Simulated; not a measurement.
**ZrO2 (P2_1/c): band gap by G0W0 on r2SCAN**

Wanted: the gap of ZrO2 (P2_1/c) with a many-body correction, and the time that it takes.

Main program and level: unnamed code; r2SCAN, then G0W0 on it, plane waves, PAW.

**Experimental background.**

- Gap 4.61 eV: direct optical gap from Tauc plot, main transition; UV-vis diffuse reflectance, Tauc plot; powder (white zirconia pyrolysed in air at 900 C, about 1% tetragonal, some free carbon) (“Dominating role of crystal structure over defect chemistry in black and white zirconia on visible light photocatalytic activity”, 2018, pmc:5882956).

- Gap 4.85 eV: direct optical gap from Tauc plot, main transition; UV-vis diffuse reflectance, Tauc plot; powder (white zirconia pyrolysed in air at 1400 C, pure monoclinic) (“Dominating role of crystal structure over defect chemistry in black and white zirconia on visible light photocatalytic activity”, 2018, pmc:5882956).

### Step 1. The structure

It takes space group P2_1/c (No. 14, monoclinic). The conventional cell has a = 5.149 Å, b = 5.202 Å, c = 5.323 Å, α = 90.00°, β = 99.16°, γ = 90.00°. Nearest to Zr lie 7 O at 2.05 to 2.27 Å. O has 4 Zr at 2.15 to 2.27 Å nearest. Nearest to O lie 3 Zr at 2.05 to 2.16 Å. Farther neighbours and most contacts between anions are not listed.

The cell and positions come from the Crystallography Open Database and are kept as given unless a step says otherwise. The default PAW set here is soft_2. Its files were made with PBE.

### Step 2. The r2SCAN band structure

Levels along a band path and on the mesh show where this functional puts the band edges.

This step: DFT, r2SCAN, plane waves, PAW.

input.yaml

```yaml
crystal:
  lattice:
    - [5.1487, 0.0, 0.0]
    - [0.0, 5.2023, 0.0]
    - [-0.8477618041, 0.0, 5.2551587544]
  atoms:
    - { symbol: Zr, position: [0.2762, 0.0397, 0.209] }
    - { symbol: Zr, position: [0.7238, 0.5397, 0.291] }
    - { symbol: Zr, position: [0.7238, 0.9603, 0.791] }
    - { symbol: Zr, position: [0.2762, 0.4603, 0.709] }
    - { symbol: O, position: [0.449, 0.7559, 0.4792] }
    - { symbol: O, position: [0.551, 0.2559, 0.0208] }
    - { symbol: O, position: [0.551, 0.2441, 0.5208] }
    - { symbol: O, position: [0.449, 0.7441, 0.9792] }
    - { symbol: O, position: [0.0694, 0.3315, 0.3463] }
    - { symbol: O, position: [0.9306, 0.8315, 0.1537] }
    - { symbol: O, position: [0.9306, 0.6685, 0.6537] }
    - { symbol: O, position: [0.0694, 0.1685, 0.8463] }
kpoints:
  mp_grid: { grid: [4, 4, 4] }
  band_path:
    path:
      - [0.0, 0.0, 0.0]
      - [0.0, 0.5, 0.0]
      - [0.0, 0.5, 0.5]
      - [0.0, 0.0, 0.5]
      - [0.0, 0.0, 0.0]
      - [-0.5, 0.0, 0.5]
      - [-0.5, 0.5, 0.5]
      - [0.0, 0.5, 0.0]
      - [-0.5, 0.5, 0.0]
      - [-0.5, 0.0, 0.0]
      - [0.0, 0.0, 0.0]
    npoints: 10
hamiltonian:
  xc: r2scan
scf:
  occupations: { method: fermi_dirac, width: 0.02 }
  n_extra_bands: 8
output:
  eigenvalues: true
  forces: true
  stress: true
  write_density: true
  write_potential: true
  elf: true
  volumetric_format: npy
```

Started as:

```bash
dft run input.yaml --threads 3 --pin off --max-ram 92160MiB --backend cuda --events-out ev --progress --plain --runs-dir out --devices 1 --max-vram 13GiB
```

Numbers of over 12 decimals in the logs are rounded to 6 here.

Output:

```text
scf.n_extra_bands = 8 over 48 filled bands (N_el = 96.0): the run solves 56 bands
GPUs: using 1 of 1 available (devices: 1).
Engine: dft, x86_64-unknown-linux-gnu
Pseudopotentials: kind: paw
Pseudopotential: Zr, paw, valence charge 12, recommended cutoff 500 eV (meta_gga), Zr.paw
Pseudopotential: O, paw, valence charge 6, recommended cutoff 500 eV (meta_gga), O.paw
Functional definition: r2SCAN
  parameter k0 = 0.174
  parameter k1 = 0.065
  parameter a1 = 4.9479
  exchange = r2scan_x(k0 = k0, k1 = k1, a1 = a1)
  correlation = r2scan_c
device memory: the entry about to start is reckoned to put 4.1 GiB on a device that reports 56.5 GiB free (of which the cap on the GPU budget leaves the run 13.0 GiB)
GPU FFT provider: cuFFT
GPU libraries: cuBLAS 13.8.2, cuFFT 12.4.0, cuSOLVER 12.3.4
Crystal: 12 atoms, lattice volume = 140.760 Å³
Basis set: ecut = 500 eV, 3617 PW (Γ), exchange–correlation on 160×160×160 points (64 copies of the dense FFT grid, shifted against one another)
Bands: 56, of which v1, the nominal top of the filled ones, is band 48 counted from 1 (47 counted from 0)
Symmetry: 4 space group operations
Space group: P21/c (ITA 14), of the structure as read, at distance tolerance 5.2e-5 Å
k-points: 30 of 64
Non-local potential: Zr, projectors of the file, l = 0: 3, l = 1: 2, l = 2: 2, l = 3: 2
Non-local potential: O, projectors of the file, l = 0: 2, l = 1: 2, l = 2: 1
PAW form: soft (Blöchl's): semilocal exchange-correlation on the pseudo side does not see the compensation charge
PAW frozen core: Zr, regenerated for the run's functional (the file was generated under x = pbe(κ = 0.804, μ = 0.219515), c = pbe(β = 0.066725))
PAW frozen core: O, regenerated for the run's functional (the file was generated under x = pbe(κ = 0.804, μ = 0.219515), c = pbe(β = 0.066725))
PAW one-centre angular grid: Zr, 590 points (default); XC on 160 Gauss nodes
PAW one-centre angular grid: O, 302 points (default); XC on 160 Gauss nodes
Initial density: superposition of atomic densities (neutral atoms: chi_scale 0, normalization atom), corrected by the library's trained network
Initial wavefunctions: pseudopotential atomic-orbital guess
GPU buffer pool allocated for 64000 grid points (all kernels)
GPU transforms: local potential and band sums: pruned to the plane-wave sphere, on 40×40×40
Functional: x = r2scan, c = r2scan; τ floored in thin density (d = 2e-4 eV/Å³)
SCF iter   1: F=—  HF=-21352.673868 eV  |F-HF|=—  |Δ(HF+E_count)|=         —  Δρ=1.41e-2  dr2=3.37e-1  dr2_τ=7.39e-1  ethr=1.77e-3  ⟨swp⟩=6.9  Hψ=6023  notcnv=0
preconditioner: auto → Resta (q_TF=auto, 2.560 Å⁻¹)  ε∞=3.9  [insulator: Δε(μ)=4.483 eV  Ē_g=17.322 eV  σ=0.020 eV  W_gap=1.00  n_scr=34 (ndim 8)  ℏωp=29.4 eV  f_vac=0.028  D(μ)=0.00/eV (n_scr^D=0)  ε∞_Penn≈3.9]
SCF iter   2: F=—  HF=-21352.901245 eV  |F-HF|=—  |Δ(HF+E_count)|=   2.27e-1  Δρ=6.54e-3  dr2=2.68e-2  dr2_τ=1.26e-2  ethr=3.51e-4  ⟨swp⟩=2.0  Hψ=3046  notcnv=0  defer=99
SCF iter   3: F=—  HF=-21352.900599 eV  |F-HF|=—  |Δ(HF+E_count)|=   6.47e-4  Δρ=2.72e-3  dr2=5.50e-3  dr2_τ=7.59e-4  ethr=2.79e-5  ⟨swp⟩=2.6  Hψ=3016  notcnv=0  defer=99
SCF iter   4: F=—  HF=-21352.900809 eV  |F-HF|=—  |Δ(HF+E_count)|=   2.10e-4  Δρ=4.96e-4  dr2=2.04e-4  dr2_τ=4.42e-5  ethr=5.72e-6  ⟨swp⟩=2.0  Hψ=2989  notcnv=0  defer=99
SCF iter   5: F=—  HF=-21352.900736 eV  |F-HF|=—  |Δ(HF+E_count)|=   7.35e-5  Δρ=2.18e-4  dr2=5.86e-5  dr2_τ=1.00e-5  ethr=2.12e-7  ⟨swp⟩=2.0  Hψ=2541  notcnv=0  defer=99
SCF iter   6: F=—  HF=-21352.900709 eV  |F-HF|=—  |Δ(HF+E_count)|=   2.63e-5  Δρ=5.40e-5  dr2=3.62e-6  dr2_τ=3.19e-7  ethr=6.11e-8  ⟨swp⟩=2.0  Hψ=2387  notcnv=0  defer=99
SCF iter   7: F=—  HF=-21352.900710 eV  |F-HF|=—  |Δ(HF+E_count)|=   7.27e-7  Δρ=2.82e-5  dr2=1.13e-6  dr2_τ=6.67e-8  ethr=3.77e-9  ⟨swp⟩=2.1  Hψ=2587  notcnv=0  defer=99
SCF iter   8: F=-21352.900710 eV  HF=-21352.900710 eV  |F-HF|=1.82e-9  |Δ(HF+E_count)|=   1.72e-7  Δρ=3.07e-6  dr2=1.14e-8  dr2_τ=1.79e-9  ethr=1.04e-10  ⟨swp⟩=15.9  Hψ=15007  notcnv=0
SCF 1 converged in 8 iterations: F = -21352.900710 eV  dr2 = 1.14e-8
  greatest PAW one-centre occupation: 0.991 electrons in one spin orbital (limit 2), on the Zr atom at site 3 (counted from 0), in its partial waves of l = 1
device memory: the entry about to start is reckoned to put 2.7 GiB on a device that reports 51.8 GiB free (of which the cap on the GPU budget leaves the run 13.0 GiB)
NSCF: frozen V_eff on 101 k-points
SCF converged after 8 iterations
Free energy (F): -21352.900710 eV
Harris-Foulkes:  -21352.900710 eV  (|F-HF|=1.82e-9)
Internal energy: -21352.900710 eV  (E = F + TS)
E sigma→0 (E₀):  -21352.900710 eV
Fermi energy:    12.280281 eV
--- Per-component energies (eV) ---
  E_band       = -442.640993
  E_kinetic    = 2757.079443
  E_local      = -5078.376046  (includes V_loc(G=0)·N_el)
  E_nonlocal   = 678.203477
  E_hartree    = 1706.448905
  E_xc         = -1221.653688
  E_vxc        = -1704.960768  (∫ρ·V_xc dr)
  E_paw        = -13158.506214  (= ΣΔE_a)
  E_vpaw       = -611.467218  (= ΣTr[D̂ρ^β])
  E_aug_tail   = 0.008199  (compensation charges beyond the density's cutoff)
  E_vtau       = 103.967856  (kinetic-family band-sum trace: ∫τ·v_τ [+ j·A + Jᵃ·Aᵃ] dr)
  E_ewald      = -7035.190292
  E_core_change = -0.914494  (= ΣΔE_core)
  E_smearing   = -0.000000  (= −TS)
  E_closure    = 0.000000  (closes the sum)
  Σ components = -21352.900710   (vs F -21352.900710, Δ=0.00e0)
--- Forces (eV/Å), atoms counted from 1 ---
  atom   1  Zr    -0.05285759     0.09011790     0.05600919
  atom   2  Zr     0.05285759     0.09011790    -0.05600919
  atom   3  Zr     0.05285759    -0.09011790    -0.05600919
  atom   4  Zr    -0.05285759    -0.09011790     0.05600919
  atom   5  O      0.00612388     0.10820853    -0.03507240
  atom   6  O     -0.00612388     0.10820853     0.03507240
  atom   7  O     -0.00612388    -0.10820853     0.03507240
  atom   8  O      0.00612388    -0.10820853    -0.03507240
  atom   9  O     -0.02885352    -0.00227710    -0.04404448
  atom  10  O      0.02885352    -0.00227710     0.04404448
  atom  11  O      0.02885352     0.00227710     0.04404448
  atom  12  O     -0.02885352     0.00227710    -0.04404448
  max |Σ_I F_I| component: 2.78e-17 eV/Å
--- Stress (GPa, compression-positive) ---
        1.228340       0.000000      -0.352056
        0.000000       1.785073       0.000000
       -0.352053       0.000000       1.232811
  P = ⅓ Tr σ = 1.4154 GPa (14.154 kbar)
--- Band table (eV; the first three rows and the last of 30) ---
  k-point 0: bands = [... 44 lower, 9.5841, 9.6806, 9.9702, 10.1963, 14.7237, 15.0982, 15.3453, 15.6362, ... 4 higher]
  k-point 1: bands = [... 44 lower, 9.5595, 9.6099, 9.7998, 9.9595, 14.7839, 15.1073, 15.1230, 15.5481, ... 4 higher]
  k-point 2: bands = [... 44 lower, 9.4151, 9.4151, 9.7296, 9.7296, 14.9362, 14.9362, 15.2580, 15.2580, ... 4 higher]
  k-point 29: bands = [... 44 lower, 9.1780, 9.1780, 9.4928, 9.4928, 14.7822, 14.7822, 15.3296, 15.3296, ... 4 higher]
```

Elapsed: 15 s, on 1 × NVIDIA H100 80GB HBM3 (shared by 6 runs) with 3 threads of AMD EPYC 7R13 (Zen 3), shared host; peak memory 1.2 GiB.

In the SCF lines HF is the Harris–Foulkes energy and dr2 the Hartree energy of the density residual, in eV; the loop may stop once dr2 is under the threshold and the program's other checks hold. Hψ counts applications of the Hamiltonian.

Numbers from this step:

- pressure: 1.415 GPa
- filled bands: 48
- gap: 4.165 eV
- valence top at: Γ
- conduction bottom at: Y_2
- least direct gap: 4.235 eV

Over mesh and path the gap is 4.165 eV, from k = Γ to k = (-0.500, 0.000, 0.000). The least direct gap found is 4.235 eV, at k = (-0.500, 0.000, 0.000).

Electronic bands along the path, in eV, zero at the top of the highest nominally filled band:

```csv
point,band 45,band 46,band 47,band 48,band 49,band 50,band 51,band 52
Γ,-0.61,-0.52,-0.23,0.00,4.53,4.90,5.15,5.44
halfway,-0.86,-0.76,-0.30,-0.21,4.92,5.03,5.22,5.28
Z,-0.82,-0.82,-0.44,-0.44,5.02,5.02,5.41,5.41
halfway,-0.81,-0.81,-0.54,-0.54,4.95,4.95,5.21,5.21
D,-0.90,-0.90,-0.66,-0.66,4.86,4.86,5.02,5.02
halfway,-0.77,-0.77,-0.59,-0.59,4.77,4.77,5.16,5.16
B,-0.78,-0.78,-0.47,-0.47,4.74,4.74,5.06,5.06
halfway,-0.64,-0.59,-0.40,-0.24,4.59,4.91,4.93,5.35
Γ,-0.61,-0.52,-0.23,0.00,4.53,4.90,5.15,5.44
halfway,-0.89,-0.65,-0.54,-0.17,4.68,4.69,5.07,5.37
A,-0.95,-0.95,-0.48,-0.48,4.35,4.35,5.41,5.41
halfway,-0.80,-0.80,-0.64,-0.64,4.42,4.42,5.31,5.31
E,-1.02,-1.02,-0.70,-0.70,4.59,4.59,5.13,5.13
halfway,-0.99,-0.99,-0.61,-0.61,4.76,4.76,5.32,5.32
Z,-0.82,-0.82,-0.44,-0.44,5.02,5.02,5.41,5.41
halfway,-0.83,-0.83,-0.62,-0.62,4.84,4.84,5.27,5.27
C2,-0.96,-0.96,-0.58,-0.58,4.78,4.78,5.13,5.13
halfway,-0.86,-0.67,-0.61,-0.34,4.44,4.69,5.19,5.40
Y2,-0.74,-0.56,-0.42,-0.07,4.17,5.05,5.10,5.28
halfway,-0.71,-0.56,-0.50,-0.03,4.49,4.76,5.08,5.30
Γ,-0.61,-0.52,-0.23,0.00,4.53,4.90,5.15,5.44
```

ELF in the ac plane at fractional y = 0.244, with atoms of O within 0.2 Å of it. It is the smooth field of the valence electrons, not physical close to the nuclei.

Values, 14 rows by 14 columns, each cell a mean:
```
0.78 0.81 0.76 0.43 0.13 0.48 0.80 0.75 0.78 0.77 0.43 0.08 0.19 0.61
0.79 0.75 0.79 0.49 0.11 0.24 0.63 0.75 0.67 0.42 0.13 0.07 0.41 0.77
0.80 0.78 0.73 0.35 0.09 0.07 0.17 0.23 0.16 0.08 0.04 0.08 0.46 0.78
0.77 0.73 0.46 0.19 0.12 0.07 0.10 0.23 0.29 0.23 0.10 0.06 0.30 0.67
0.40 0.31 0.15 0.10 0.10 0.14 0.46 0.71 0.75 0.68 0.39 0.09 0.10 0.30
0.08 0.10 0.08 0.06 0.08 0.39 0.77 0.72 0.71 0.81 0.63 0.18 0.03 0.05
0.39 0.49 0.42 0.18 0.13 0.56 0.79 0.49 0.54 0.80 0.64 0.18 0.05 0.18
0.75 0.79 0.74 0.40 0.13 0.49 0.80 0.73 0.76 0.76 0.45 0.09 0.18 0.57
0.80 0.79 0.77 0.44 0.10 0.24 0.62 0.73 0.67 0.45 0.15 0.07 0.39 0.75
0.81 0.80 0.68 0.31 0.10 0.08 0.17 0.25 0.18 0.09 0.04 0.08 0.44 0.76
0.75 0.69 0.41 0.20 0.18 0.10 0.09 0.21 0.28 0.24 0.10 0.06 0.28 0.64
0.37 0.27 0.13 0.15 0.16 0.14 0.43 0.71 0.76 0.69 0.40 0.09 0.09 0.28
0.07 0.08 0.07 0.07 0.09 0.36 0.77 0.74 0.73 0.81 0.63 0.18 0.03 0.04
0.42 0.52 0.43 0.18 0.12 0.55 0.79 0.48 0.53 0.80 0.64 0.18 0.05 0.19
```
Columns run along a (5.1 Å), rows up along c (5.3 Å). Atoms in or near the plane, at fractional coordinates: O at (0.55, 0.02), O at (0.55, 0.52).

Electrostatic potential energy in the ac plane at fractional y = 0.244, with atoms of O within 0.2 Å of it. With pseudopotentials it is smooth inside the atoms' cores, unlike the true potential.

Ten even steps from '0' (-29 eV) to '9' (16 eV), each cell a mean:
```
76799951279999
21488887899998
22587889999998
77877789999999
99877887789999
99888861159999
99999830049999
86899951279999
42588887899999
33677789999998
87776789999999
99876787789999
99888861159999
99989830049999
```
Columns run along a (5.1 Å; values clipped at the 3rd and 97th percentile), rows up along c (5.3 Å). Atoms in or near the plane, at fractional coordinates: O at (0.55, 0.02), O at (0.55, 0.52).

(Continued in part 2 of 3.)

[Paths, hosts, dates, memory and timing lines, banners, echoed tables and standing remarks are left out of the program output.]

[Logs are printed without paths, hosts, clocks, repeated set-up lines and the standing remarks that a program may print on its own settings, such as how far it seeks lower states.]

[Runs of the session that timed out or met a known fault of the program may be left out.]

[Cells called generated may have been cut or substituted from an entry of the Crystallography Open Database or the Materials Project.]

[Hosts, paths, dates, database ids (printed as entryN), source tags and the programs' standing remarks are cut or masked in the printed files.]

[Where an RPA ε∞ is given, it is that of the G0W0 mesh and is not shown converged in it. Names of k-points follow the symmetry that the program found, which can be lower than the space group named. Band edges on a path are those of the sampled points; other points can move an edge, and change direct to indirect where valleys lie close.]

[Hybrid gaps are those of their k-mesh and are not shown converged in it.]
